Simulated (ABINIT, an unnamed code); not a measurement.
## InP (F-43m): from Born charge to LO-TO splitting

How high does the longitudinal optical mode of InP (F-43m) lie, given the transverse one, the Born charge and ε∞?

Main program and level: ABINIT 10.8.3; DFT LDA, scalar-relativistic, plane waves, HGH norm-conserving pseudopotentials.

The database entry behind the starting cell differs from later determinations by our own check (0.1 to 0.3 % short, probably kX units), so it need not match the best structure at ambient conditions.

## Step 1: The relaxed structure

It takes space group F-43m (No. 216, cubic). The conventional cell has a = 5.727 Å, b = 5.727 Å, c = 5.727 Å, α = 90.00°, β = 90.00°, γ = 90.00°. In has 4 P at 2.48 Å nearest. P has 4 In at 2.48 Å nearest. Farther neighbours are not listed.

This is the cell after its relaxation at this level of theory, not the database cell from which that began.

## Step 2: What the response run gave

A linear-response run on the relaxed cell, with the response to an electric field; only its zone-centre results are used. Cutoff 31 Ha, k mesh 6×6×6 with shifts.

Numbers of over 12 decimals in the logs are rounded to 6 here.

The log of the run:

```text
[banners, grids, parts of the stress and lines that vanish by symmetry left out]
- input  file    -> dfpt_gamma.abi
- output file    -> dfpt_gamma.abo
- root for input  files -> dfpt_gammai
[...]
DATASET    1 : space group F-4 3 m (#216); Bravais cF (face-center cubic)
[...]
nfft =       64000          nkpt =         432
[...]
DATASET    2 : space group F-4 3 m (#216); Bravais cF (face-center cubic)
[...]
nfft =       64000          nkpt =         432
[...]
== DATASET  1 ==================================================================
[...]
cutoff_energies: {ecut:  31.0, pawecutdg:  -1.0, }
[...]
Exchange-correlation functional for the present dataset will be:
  LDA: Perdew-Wang 92 LSD fit to Ceperley-Alder data - ixc=7
[...]
- 15.00000   5.00000     10605                znucl, zion, pspdat
[...]
Perturbation : derivative vs k along direction   1
[...]
-ETOT  1  -8.311763     -8.312E+00 5.238E+02 0.000E+00
 ETOT  2  -8.336562     -2.480E-02 8.768E+00 0.000E+00
 ETOT  3  -8.336795     -2.334E-04 3.306E-02 0.000E+00
 ETOT  4  -8.336801     -5.594E-06 2.635E-03 0.000E+00
 ETOT  5  -8.336801     -1.844E-07 1.087E-05 0.000E+00
[...]
At SCF step   16   max residual=  9.98E-21 < tolwfr=  1.00E-20 =>converged.
[...]
Perturbation : derivative vs k along direction   2
[...]
-ETOT  1  -8.311763     -8.312E+00 5.238E+02 0.000E+00
[...]
At SCF step   16   max residual=  9.98E-21 < tolwfr=  1.00E-20 =>converged.
[...]
Perturbation : derivative vs k along direction   3
[...]
-ETOT  1  -8.311763     -8.312E+00 5.238E+02 0.000E+00
[...]
At SCF step   16   max residual=  9.98E-21 < tolwfr=  1.00E-20 =>converged.
[...]
1        1       3.7109994680   -0.0000000000
     1        2      -1.8554997340    0.0000000000
     1        3      -1.8554997340   -0.0000000000
     2        1      -1.8554997340    0.0000000000
     2        2       3.7109994680   -0.0000000000
     2        3       1.8554997340   -0.0000000000
     3        1      -1.8554997340   -0.0000000000
     3        2       1.8554997340   -0.0000000000
     3        3       3.7109994680    0.0000000000
[...]
== DATASET  2 ==================================================================
[...]
cutoff_energies: {ecut:  31.0, pawecutdg:  -1.0, }
[...]
Exchange-correlation functional for the present dataset will be:
  LDA: Perdew-Wang 92 LSD fit to Ceperley-Alder data - ixc=7
[...]
Perturbation : displacement of atom   1   along direction   1
[...]
At SCF step    9       vres2   =  8.17E-12 < tolvrs=  1.00E-10 =>converged.
[...]
-ETOT  1   1.308380     -3.682E+00 1.270E+03 2.339E+03
[...]
ETOT  8  0.816268     -3.040E-11 8.837E-12 8.840E-10
 ETOT  9  0.816268     -6.279E-13 4.529E-13 9.852E-12
 At SCF step    9       vres2   =  9.85E-12 < tolvrs=  1.00E-10 =>converged.
[...]
Dielectric tensor, in cartesian coordinates,
[...]
1    4   1    4         9.6935405218        -0.0000000000
   1    4   2    4        -0.0000000000        -0.0000000000
   1    4   3    4        -0.0000000000        -0.0000000000
   2    4   1    4        -0.0000000000        -0.0000000000
   2    4   2    4         9.6935405218        -0.0000000000
   2    4   3    4        -0.0000000000        -0.0000000000
   3    4   1    4        -0.0000000000        -0.0000000000
   3    4   2    4        -0.0000000000        -0.0000000000
   3    4   3    4         9.6935405218        -0.0000000000
  Effective charges, in cartesian coordinates,
[...]
1    1   1    4         2.3544578637         0.0000000000
   2    1   1    4         0.0000000000         0.0000000000
   3    1   1    4        -0.0000000000         0.0000000000
   1    2   1    4        -2.3603300648         0.0000000000
   2    2   1    4         0.0000000000         0.0000000000
[...]
Effective charges, in cartesian coordinates,
[...]
Rigid-atom elastic tensor , in cartesian coordinates,
[...]
Rigid-atom proper piezoelectric tensor, in cartesian coordinates,
[...]
2    4   2    6         0.0124225214         0.0000000000
   2    4   3    6         0.0000000000         0.0000000000
   3    4   1    5         0.0000000000         0.0000000000
   3    4   2    5        -0.0000000000         0.0000000000
   3    4   3    5         0.0000000000         0.0000000000
   3    4   1    6         0.0000000000         0.0000000000
   3    4   2    6         0.0000000000         0.0000000000
   3    4   3    6         0.0124225219         0.0000000000
  Phonon wavevector (reduced coordinates) :  0.00000  0.00000  0.00000
 Phonon energies in Hartree :
[...]
Phonon frequencies in cm-1    :
-  6.447753E-01  6.447753E-01  6.447756E-01  3.115029E+02  3.115029E+02
-  3.115029E+02
  Phonon at Gamma, with non-analyticity in the
[...]
Phonon energies in Hartree :
[...]
Phonon frequencies in cm-1    :
-  6.447753E-01  6.447753E-01  6.601484E-01  3.115029E+02  3.115029E+02
-  3.488434E+02
  Phonon at Gamma, with non-analyticity in the
[...]
Phonon energies in Hartree :
[...]
Phonon frequencies in cm-1    :
-  6.447753E-01  6.447756E-01  6.601482E-01  3.115029E+02  3.115029E+02
-  3.488434E+02
  Phonon at Gamma, with non-analyticity in the
[...]
Phonon energies in Hartree :
[...]
Phonon frequencies in cm-1    :
-  6.447753E-01  6.447756E-01  6.601481E-01  3.115029E+02  3.115029E+02
-  3.488434E+02
[...]
fcart2     0.0000000000E+00  0.0000000000E+00  0.0000000000E+00
           strten2     0.0000000000E+00  0.0000000000E+00  0.0000000000E+00
================================================================================
```

```tsv
quantity	value
cell volume Ω (Å³)	46.968
mass of In (u)	114.818
mass of P (u)	30.974
Born charge of In, raw (e)	2.354
Born charge of P, raw (e)	-2.360
ε∞	9.694
ω(TO) after the sum rule (cm⁻¹)	311.5
```

## Step 3: The calculation

The charges must sum to zero over the cell; taking off their mean, -0.003 e, leaves Z* = 2.357 e on In. In the polar mode In moves against P, so the reduced mass is μ = 114.82 × 30.97 / 145.79 = 24.393 u.

A longitudinal wave builds up a field that adds to the restoring force: ω(LO)² = ω(TO)² + 4π Z*² / (μ Ω ε∞), in Hartree atomic units. With μ = 44466 electron masses and Ω = 316.96 bohr³ the second term is 5.1117e-07 Ha², or 24623 cm⁻² (1 Ha = 219474.6 cm⁻¹).

So ω(LO) = √(97032 + 24623) = 348.8 cm⁻¹, and by the Lyddane-Sachs-Teller relation ε₀ = ε∞ (ω(LO)/ω(TO))² = 12.15.

## Step 4: Check against the program

The analysis program adds the same non-analytic term to the full matrix.

The log of the run:

```text
[banners, grids, parts of the stress and lines that vanish by symmetry left out]
-outvars_anaddb: echo values of input variables ----------------------

 Flags :
[...]
Dielectric Tensor and Effective Charges
[...]
Effective charge tensors after
[...]
Phonon wavevector (reduced coordinates) :  0.00000  0.00000  0.00000
 Phonon energies in Hartree :
[...]
Phonon energies in meV     :
-  0.000000E+00  0.000000E+00  0.000000E+00  3.862114E+01  3.862114E+01
-  3.862114E+01
 Phonon frequencies in cm-1    :
-  0.000000E+00  0.000000E+00  0.000000E+00  3.115005E+02  3.115005E+02
-  3.115005E+02
 Phonon frequencies in Thz     :
-  0.000000E+00  0.000000E+00  0.000000E+00  9.338549E+00  9.338549E+00
-  9.338549E+00
 Phonon energies in Kelvin  :
-  0.000000E+00  0.000000E+00  0.000000E+00  4.481797E+02  4.481797E+02
-  4.481797E+02
[...]
-  1  0.00000000E+00  0.00000000E+00 -1.93977108E-03
-     0.00000000E+00  0.00000000E+00  0.00000000E+00
-  2  0.00000000E+00  0.00000000E+00 -1.93977105E-03
-     0.00000000E+00  0.00000000E+00  0.00000000E+00
[...]
-  1  0.00000000E+00  1.93977108E-03  0.00000000E+00
-     0.00000000E+00  0.00000000E+00  0.00000000E+00
-  2  0.00000000E+00  1.93977105E-03  0.00000000E+00
-     0.00000000E+00  0.00000000E+00  0.00000000E+00
[...]
-  1  1.93977108E-03  0.00000000E+00  0.00000000E+00
-     0.00000000E+00  0.00000000E+00  0.00000000E+00
-  2  1.93977105E-03  0.00000000E+00  0.00000000E+00
-     0.00000000E+00  0.00000000E+00  0.00000000E+00
[...]
-  1  0.00000000E+00  0.00000000E+00  1.00748521E-03
-     0.00000000E+00  0.00000000E+00  0.00000000E+00
-  2  0.00000000E+00  0.00000000E+00 -3.73475633E-03
-     0.00000000E+00  0.00000000E+00  0.00000000E+00
[...]
-  1  1.12742538E-07  1.00748520E-03  0.00000000E+00
-     0.00000000E+00  0.00000000E+00  0.00000000E+00
-  2 -4.17937558E-07 -3.73475631E-03  0.00000000E+00
-     0.00000000E+00  0.00000000E+00  0.00000000E+00
[...]
-  1  1.00748520E-03 -1.12742538E-07  0.00000000E+00
-     0.00000000E+00  0.00000000E+00  0.00000000E+00
-  2 -3.73475631E-03  4.17937558E-07  0.00000000E+00
-     0.00000000E+00  0.00000000E+00  0.00000000E+00
[...]
-     1          0.000000     0.000000    -0.000000     0.000000
-     2          0.000000     0.000000     0.000000     0.000000
-     3          0.000000    -0.000000    -0.000000     0.000000
-     4         -0.000000     0.000000     2.890016     2.890016
-     5          0.000323     2.890016    -0.000000     2.890016
-     6          2.890016    -0.000323     0.000000     2.890016
[...]
-   1     Real    0.0000E+00  0.0000E+00  0.0000E+00  0.0000E+00  0.0000E+00  0.0000E+00  0.0000E+00
[...]
-     0.00000000E+00  0.00000000E+00  0.00000000E+00
-  2  0.00000000E+00  0.00000000E+00 -1.93977105E-03
-     0.00000000E+00  0.00000000E+00  0.00000000E+00
[...]
Phonon at Gamma, with non-analyticity in the
[...]
Phonon energies in Hartree :
[...]
Phonon energies in meV     :
-  0.000000E+00  0.000000E+00  0.000000E+00  3.862114E+01  3.862114E+01
-  4.324452E+01
 Phonon frequencies in cm-1    :
-  0.000000E+00  0.000000E+00  0.000000E+00  3.115005E+02  3.115005E+02
-  3.487906E+02
 Phonon frequencies in Thz     :
-  0.000000E+00  0.000000E+00  0.000000E+00  9.338549E+00  9.338549E+00
-  1.045648E+01
 Phonon energies in Kelvin  :
-  0.000000E+00  0.000000E+00  0.000000E+00  4.481797E+02  4.481797E+02
-  5.018319E+02
[...]
Phonon at Gamma, with non-analyticity in the
[...]
Phonon energies in Hartree :
[...]
Phonon energies in meV     :
-  0.000000E+00  0.000000E+00  0.000000E+00  3.862114E+01  3.862114E+01
-  4.324452E+01
 Phonon frequencies in cm-1    :
-  0.000000E+00  0.000000E+00  0.000000E+00  3.115005E+02  3.115005E+02
-  3.487906E+02
 Phonon frequencies in Thz     :
-  0.000000E+00  0.000000E+00  0.000000E+00  9.338549E+00  9.338549E+00
-  1.045648E+01
 Phonon energies in Kelvin  :
-  0.000000E+00  0.000000E+00  0.000000E+00  4.481797E+02  4.481797E+02
-  5.018319E+02
[...]
-  1  0.00000000E+00  1.93977107E-03  0.00000000E+00
-     0.00000000E+00  0.00000000E+00  0.00000000E+00
-  2  0.00000000E+00  1.93977105E-03  0.00000000E+00
-     0.00000000E+00  0.00000000E+00  0.00000000E+00
[...]
-  1  1.93977108E-03  0.00000000E+00  0.00000000E+00
-     0.00000000E+00  0.00000000E+00  0.00000000E+00
-  2  1.93977105E-03  0.00000000E+00  0.00000000E+00
-     0.00000000E+00  0.00000000E+00  0.00000000E+00
[...]
-  1  1.41115472E-04  6.31281307E-04 -7.72396779E-04
-     0.00000000E+00  0.00000000E+00  0.00000000E+00
-  2 -5.23116267E-04 -2.34016523E-03  2.86328150E-03
-     0.00000000E+00  0.00000000E+00  0.00000000E+00
[...]
-  1  8.10413921E-04 -5.27416544E-04 -2.82997377E-04
-     0.00000000E+00  0.00000000E+00  0.00000000E+00
-  2 -3.00421137E-03  1.95513766E-03  1.04907371E-03
-     0.00000000E+00  0.00000000E+00  0.00000000E+00
[...]
Direction                     Dielectric constant
[...]
Elastic Tensor (clamped ion) (unit:10^2GP):
[...]
Elastic Tensor (relaxed ion) (unit:10^2GP):
[...]
Calculation of the tensor related to piezoelectric effetc
[...]
Proper piezoelectric constants (clamped ion) (unit:c/m^2)
[...]
Increase cutoff energy or k-points sampling.
[...]
Proper piezoelectric constants (relaxed ion) (unit:c/m^2)
[...]
0.00000000      0.00004683      0.00000000
      0.00000000      0.00000000      0.00004687
-
```

```tsv
quantity	by hand	program
ω(LO) (cm⁻¹)	348.8	348.8
ε₀	12.15	12.15
```

## Step 5: Summary of results

| Quantity | Value |
| --- | --- |
| TO mode | 311.5 cm⁻¹ |
| LO mode | 348.8 cm⁻¹ |
| static dielectric constant | 12.15 |

In words: The LO mode of InP (F-43m) lies at 349 cm⁻¹, 37 cm⁻¹ above the TO mode; the formula meets the program within 0.1 cm⁻¹, as it must for a cubic crystal with one polar mode. ω(LO)² − ω(TO)² goes with Z*²/ε∞: an error of 5 % in ε∞ would move the LO mode by 1.7 cm⁻¹, and semilocal functionals tend to overestimate ε∞. These are harmonic values at zero temperature, at the volume of this functional, for the structure held cubic; stability elsewhere in the zone is no part of this calculation.

Measured cost of this study's runs, whether or not they are used above (ABINIT, LDA, InP, 2 atoms, k-mesh 6×6×6, cutoff 31 Ha), on shared hosts:

| run | hardware | wall time |
| --- | --- | --- |
| single point | 4 MPI ranks of Arm Neoverse V2 | 3 s |
| zone-centre linear response | 4 MPI ranks of Arm Neoverse V2 | 3.5 min |
| zone-centre analysis | 1 thread of Arm Neoverse V2 | 0.53 s |

Each time is that of one step. Some steps read the files of earlier runs, which need not all be listed here.

[Host names and launcher messages were left out of these logs when they were recorded.]

[Logs are printed without paths, hosts, clocks, repeated set-up lines and the standing remarks that a program may print on its own settings, such as how far it seeks lower states.]

[Hosts, paths, dates, database ids (printed as entryN), source tags and the programs' standing remarks are cut or masked in the printed files.]
